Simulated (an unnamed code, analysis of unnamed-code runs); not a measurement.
# Where V_Mg puts its levels in the gap of MgS (Fm-3m)

Charge states of V_Mg in MgS (Fm-3m), set against the band edges. Model: a cell of 54 host atoms with 1 Mg taken out.

Calculated with the unnamed code; place-levels on PBEsol runs: charge-transition levels and formation energies with image-charge correction and potential alignment at the atomic sites.

### Step 1. Set-up

The cell holds 53 atoms: 26 Mg and 27 S. Its edges and angles: a = 10.992 Å, b = 10.992 Å, c = 10.992 Å, α = 60.0°, β = 60.0°, γ = 60.0°. It derives from MgS (space group Fm-3m). Nearest the centre at fractional (0.667, 0.667, 0.333): S28 at 2.59 Å, S32 at 2.59 Å, S44 at 2.59 Å, S46 at 2.59 Å, S34 at 2.59 Å, S50 at 2.59 Å, Mg49 at 3.66 Å, Mg47 at 3.66 Å.

Structure file:

```xyz
53
Lattice="0.0000 7.7729 7.7729 7.7729 0.0000 7.7729 7.7729 7.7729 0.0000" Properties=species:S:1:pos:R:3 pbc="T T T"
Mg    0.0000    0.0000    0.0000
S     2.5910    2.5910    2.5910
Mg    2.5910    2.5910    0.0000
S     5.1819    5.1819    2.5910
Mg    5.1819    5.1819    0.0000
S     7.7729    7.7729    2.5910
Mg    2.5910    0.0000    2.5910
S     5.1819    2.5910    5.1819
Mg    5.1819    2.5910    2.5910
S     7.7729    5.1819    5.1819
Mg    7.7729    5.1819    2.5910
S    10.3638    7.7729    5.1819
Mg    5.1819    0.0000    5.1819
S     7.7729    2.5910    7.7729
Mg    7.7729    2.5910    5.1819
S    10.3638    5.1819    7.7729
Mg   10.3638    5.1819    5.1819
S    12.9548    7.7729    7.7729
Mg    0.0000    2.5910    2.5910
S     2.5910    5.1819    5.1819
Mg    2.5910    5.1819    2.5910
S     5.1819    7.7729    5.1819
Mg    5.1819    7.7729    2.5910
S     7.7729   10.3638    5.1819
Mg    2.5910    2.5910    5.1819
S     5.1819    5.1819    7.7729
Mg    5.1819    5.1819    5.1819
S     7.7729    7.7729    7.7729
Mg    7.7729    7.7729    5.1819
S    10.3638   10.3638    7.7729
Mg    5.1819    2.5910    7.7729
S     7.7729    5.1819   10.3638
Mg    7.7729    5.1819    7.7729
S    10.3638    7.7729   10.3638
Mg   10.3638    7.7729    7.7729
S    12.9548   10.3638   10.3638
Mg    0.0000    5.1819    5.1819
S     2.5910    7.7729    7.7729
Mg    2.5910    7.7729    5.1819
S     5.1819   10.3638    7.7729
Mg    5.1819   10.3638    5.1819
S     7.7729   12.9548    7.7729
Mg    2.5910    5.1819    7.7729
S     5.1819    7.7729   10.3638
Mg    5.1819    7.7729    7.7729
S     7.7729   10.3638   10.3638
Mg    7.7729   10.3638    7.7729
S    10.3638   12.9548   10.3638
Mg    5.1819    5.1819   10.3638
S     7.7729    7.7729   12.9548
S    10.3638   10.3638   12.9548
Mg   10.3638   10.3638   10.3638
S    12.9548   12.9548   12.9548
```

Known beforehand: the electronic dielectric constant, 5.53, and the static one, 14.81, from a response run on this crystal (DFPT, PBEsol) at that run's own cell.

The cell's shortest repeat is 11.0 Å.

### Step 2. Charge states

A transition level is the Fermi level at which two charge states cost the same, so each charge needs its own total energy, at its own relaxed structure.

Each atom starts 0.05 Å or so off its site in a random direction: a symmetric start keeps its symmetry, and would miss off-centre moves and Jahn–Teller distortions. Forces are taken at the zone centre alone. The cell holds 1 electron more than the neutral one, with a uniform background that keeps it neutral on the whole. The electron count is odd, so at least one spin is unpaired; this run locks the moment at 1 μB.

The sampling was tested on the host first: at the k-points planned (1x1x1 Gamma-centred) its energy lies 0.124 eV an atom from the dense-mesh value, so the final energies take a denser sampling.

One state's input; the others differ in charge, spin, start and seed, and in occupations where the table says so.

Input file qm1_M1.relax_smeared/input.yaml:

```yaml
crystal:
  lattice:
    - [0.0, 2.59095128, 2.59095128]
    - [2.59095128, 0.0, 2.59095128]
    - [2.59095128, 2.59095128, 0.0]
  atoms:
    - { symbol: Mg, position: [0.0, 0.0, 0.0] }
    - { symbol: S, position: [0.5, 0.5, 0.5] }
  supercell: [3, 3, 3]
  defects: [{ vacancy: 50 }]
total_charge: -1
basis:
  ecutwfc: 420
  xc_grid: 2
hamiltonian:
  xc: pbesol
kpoints:
  mp_grid: { grid: [1, 1, 1] }
magnetization:
  spin_polarized: true
  initial_magnetization: 1
  spin_locking: { lock_magnetization: hard }
scf:
  occupations: { method: fermi_dirac, width: 0.01 }
  max_iter: 100
output:
  forces: true
  charged_corrections: { epsilon: 5.53, static_epsilon: 14.81 }
relax:
  f_tol: 0.01
  max_steps: 80
  random_displacement: { amplitude: 0.05, seed: 6245 }
checkpoint:
  write: "../qm1_M1.relax_smeared.run"
  compress: false
  write_wavefunctions: true
  write_every: 100000
```

Launch:

```console
$ dft run input.yaml --threads 4 --pin off --max-ram 7536MiB --backend cpu --events-out ev --progress --plain --runs-dir out
```

Defect states can disperse in a cell of this size, so the energy is taken again at a 2×2×2 shifted mesh, on the relaxed structure.

The run of this state that the levels use, under PBEsol:

Input file qm1_M1.point/input.yaml:

```yaml
crystal:
  checkpoint: "../qm1_M1.relax_smeared.run"
  host: checkpoint
total_charge: -1
basis:
  ecutwfc: 420
  xc_grid: 2
hamiltonian:
  xc: pbesol
kpoints:
  mp_grid: { grid: [2, 2, 2], shift: [0.5, 0.5, 0.5] }
magnetization:
  spin_polarized: true
  initial_magnetization: 1
  spin_locking: { lock_magnetization: hard }
scf:
  occupations: { method: fermi_dirac, width: 0.01 }
  max_iter: 100
output:
  forces: true
  eigenvalues: true
  charged_corrections:
    epsilon: 5.53
    static_epsilon: 14.81
    defect_position: [0.666667, 0.666667, 0.333333]
  eigenstates: { localisation: true }
  populations: true
  efg: {}
checkpoint:
  read: "../qm1_M1.relax_smeared.run"
  write: "../qm1_M1.point.run"
  compress: false
  write_wavefunctions: false
  write_every: 100000
```

Relaxations under PBEsol at the zone centre alone; times on 4 threads of Arm Neoverse V2, shared host:

```
charge  moment (μB)  occupations    outcome  steps  largest displacement against the far atoms (Å)  time
    −1            1  fermi-dirac  converged      5                                            0.11  48 s
     0            0  fermi-dirac  converged      4                                            0.11  17 s
     0            2  fermi-dirac  converged      4                                            0.11  42 s
```

Single points under PBEsol at a 2×2×2 shifted mesh; times on 4 threads of Arm Neoverse V2, shared host:

```
charge  moment (μB)  occupations    outcome     time
    −1            1  fermi-dirac  converged  2.2 min
     0            0  fermi-dirac  converged     68 s
     0            2  fermi-dirac  converged  2.7 min
```

Distances (Å) from the ideal centre to the nearest atoms after relaxation with PBEsol:

```
charge  moment (μB)      1.      2.      3.      4.      5.      6.
    −1            1  S 2.70  S 2.70  S 2.70  S 2.70  S 2.70  S 2.70
     0            0  S 2.69  S 2.69  S 2.69  S 2.70  S 2.70  S 2.70
     0            2  S 2.69  S 2.69  S 2.70  S 2.70  S 2.70  S 2.70
```

### Step 3. Placing the levels, PBEsol

A charged cell interacts with its images and the background, and its potential has another zero than the host's. place-levels removes the first by a point-charge model, screened by the static dielectric constant since the ions have relaxed around the charge, and the second by comparing potentials at atoms far from the defect.

The host is a run of the defect-free crystal in the same cutoffs, grids and k-points, so that basis and sampling errors cancel in part in the differences. The host is run in a cell of 2 atoms on a matching mesh. Its band edges are searched through the zone by a band path, so the gap is smaller than, or equal to, that on the mesh. Chemical potentials are energies per atom of Mg (hcp), run with the same functional and cutoff.

Input file levels.point.yaml:

```yaml
host:
  run: host.point.run
states: [qm1_M1.point.run, q0.point.run, q0_M2.point.run]
geometry_from:
  qm1_M1.point.run: qm1_M1.relax_smeared.run
  q0.point.run: q0.relax_smeared.run
  q0_M2.point.run: q0_M2.relax_smeared.run
chemical_potentials:
  Mg:
    energy: -1912.053531
    dataset: "<sha256 of the dataset>"
epsilon: 5.53
static_epsilon: 14.81
vertical:
  - { from: qm1_M1.point.run, to: qm1_M1.point_neutral.run }
```

Launch:

```console
$ dft place-levels levels.point.yaml -- --threads 4 --pin off --max-ram 7536MiB
```

Numbers of over 12 decimals in the logs are rounded to 6 here.

The log of the run:

```text
[... repeated set-up lines and file paths are left out, and long positions are rounded to six places ...]
(0/-1) 0.152 eV above the valence edge, 2.575 eV under the conduction edge
formation energy of charge 0: +5.477 eV with the Fermi level at the valence edge
formation energy of charge -1: +5.629 eV with the Fermi level at the valence edge
vertical -1 to 0: no energy, since no alignment is typed
  the change from vertical[0].from (qm1_M1.point.run) to vertical[0].to (qm1_M1.point_neutral.run): by its potential at epsilon 5.53 it stands at 0.666 0.668 0.333, with an rms radius of about 5.8 Å (3.4 3.4 3.4 Å across the planes of the cell's vectors); [...]
  edges by pbesol, gap 2.727 eV; the host is sampled to repeats of 21.98 Å
  the defect's cells are sampled to repeats of 21.98 Å, like sampling
  charge 0: +0.000 eV for its dipole among its images, +0.000 omitted
  states[1] (q0.point.run): levels filled in part (TS 0.010 eV): its energy is of no whole electron's
  charge -1: -73673.6230 eV with its correction of +0.421 eV, at epsilon 14.81, aligned at sites: -0.2776 eV, mean over 21 atomic sites at or beyond 5.50 Å from the defect at [0.6667, 0.6667, 0.3333], with -0.000000 for the charge's moments and without [...]
  states[0] (qm1_M1.point.run): levels filled in part (TS 0.005 eV): its energy is of no whole electron's
  charge 0: states[2] (q0_M2.point.run) stands 0.065 eV higher, with a moment of 2.00 μB against 0.00
  states[2] (q0_M2.point.run): levels filled in part (TS 0.008 eV): its energy is of no whole electron's
  of states[1] (q0.point.run): its alignment with the host at atomic sites is doubtful: the cell is too small to show whether the defect's potential has decayed: take a larger one
  of states[0] (qm1_M1.point.run): it parts from the run at its places by a charge that spreads by about 3.4 Å along one vector (1.6 Å or more is wide), by its potential at epsilon 5.53, taken for that of held ions (one typed too small widens it), where the [...]
  of states[2] (q0_M2.point.run): its alignment with the host at atomic sites is doubtful: the cell is too small to show whether the defect's potential has decayed: take a larger one; [...]
  vertical[0].from (qm1_M1.point.run): levels filled in part (TS 0.005 eV): its energy is of no whole electron's
  of vertical[0].from (qm1_M1.point.run): it parts from the run at its places by a charge that spreads by about 3.4 Å along one vector (1.6 Å or more is wide), by its potential at epsilon 5.53, taken for that of held ions (one typed too small widens it), [...]
  vertical[0].to (qm1_M1.point_neutral.run): levels filled in part (TS 0.010 eV): its energy is of no whole electron's
```

Run time: 0.21 s. Hardware: 4 threads of Arm Neoverse V2, shared host.

Levels between the charges placed, in eV above the valence top:

```
        gap (eV)  (0/−1)
PBEsol      2.73    0.15
```

Corrections by state:

```
charge  moment (μB)  image terms and alignment (eV)  band filling (eV)  ε used  over the lowest of its charge, as the program ranks them, band filling apart (eV)
     0          0.0                           0.000                  -       -                                                                              0.000
    −1          1.0                           0.421                  -   14.81                                                                              0.000
     0          2.0                           0.000                  -       -                                                                              0.065
```

The charged structures listed were also run neutral, and place-levels reads from each pair, by the potential or the spins, how wide the charge is by which they differ; that can be the carrier of either run.

```
charge  rms radius (Å)  spread where it is widest against the cell (Å)  wide from (Å)  reading
    −1             5.8                                            3.37           1.55     wide
```

The neutral runs of these pairs need not share the spin of the lowest neutral state, and very wide values only mean spread over the cell.

From the program's caveats on the states, each cut to its opening words:

- charge 0, −1 (1 μB), 0 (2 μB): its alignment with the host at atomic sites is doubtful: the cell is too small to show whether the defect's potential has decayed: take a larger one
- charge −1 (1 μB): it parts from the run at its places by a charge that spreads by about 3.4 Å along one vector (1.6 Å or more is wide), by its potential at epsilon 5.53, taken [...]
- charge 0 (2 μB): its moments are held at its close (magnetization.spin_locking), by a field of 0.046 eV a Bohr magneton, and its energy and levels are of the state that this [...]

Chemical potentials of the elements' reference phases, run alike. Formation energy by charge state (elemental references; gap 2.73 eV):

```
charge  at valence top (eV)  at conduction bottom (eV)  correction included (eV)
     0                 5.48                       5.48                      0.00
    −1                 5.63                       2.90                      0.42
```

```json
{"Fermi level (eV)": "0.00", "lowest formation energy (eV)": "5.48"}
{"Fermi level (eV)": "0.25", "lowest formation energy (eV)": "5.38"}
{"Fermi level (eV)": "0.50", "lowest formation energy (eV)": "5.13"}
{"Fermi level (eV)": "0.74", "lowest formation energy (eV)": "4.89"}
{"Fermi level (eV)": "0.99", "lowest formation energy (eV)": "4.64"}
{"Fermi level (eV)": "1.24", "lowest formation energy (eV)": "4.39"}
{"Fermi level (eV)": "1.49", "lowest formation energy (eV)": "4.14"}
{"Fermi level (eV)": "1.74", "lowest formation energy (eV)": "3.89"}
{"Fermi level (eV)": "1.98", "lowest formation energy (eV)": "3.65"}
{"Fermi level (eV)": "2.23", "lowest formation energy (eV)": "3.40"}
{"Fermi level (eV)": "2.48", "lowest formation energy (eV)": "3.15"}
{"Fermi level (eV)": "2.73", "lowest formation energy (eV)": "2.90"}
```

### Step 4. What came out

| Item | Value |
| --- | --- |
| gap of the host | 2.73 eV (PBEsol) |
| level (0/minus 1) | 0.15 eV above the valence top |
| lowest of the charges placed, just above the valence top (0.02 eV) | 0 |
| lowest of the charges placed, just below the conduction bottom (0.02 eV) | −1 |
| lowest formation energy at mid-gap of the charges run, elemental references | 4.27 eV |

In words: Of the charges placed (−1 and 0), the lowest changes at 0.15 eV (0/−1) above the valence top, in a gap of 2.73 eV. (0/−1) lies nearer to a band edge than the share of the finite-size correction in it (0.42 eV), and that correction holds for a localised charge alone. Charges above 0 and below −1 were not placed, so these runs say nothing of levels that involve them. States placed: 0 at 0 μB and 2 μB; −1 at 1 μB. Other spin states or structures, where not listed, weren't placed. The program doubts the alignment of potentials for at least one state, a sign that the cell is small. What this leaves open: PBEsol makes the gap too small and tends to spread out bound carriers; force components of up to 0.24 eV/Å remain in a run at the final settings.

[Logs are printed without paths, hosts, clocks, repeated set-up lines and the standing remarks that a program may print on its own settings, such as how far it seeks lower states.]

[Hosts, paths, dates, database ids (printed as entryN), source tags and the programs' standing remarks are cut or masked in the printed files.]

[Where a table of states has a column of steps, it counts the stored structures, which are thinned; the runs took as many ionic steps or more.]

[A defect's name tells the site on which it was built; relaxed atoms can leave that site.]

[For some hosts the program warned that the k-mesh of the response run may be too coarse for force constants and the static dielectric constant; such warnings are not shown here.]
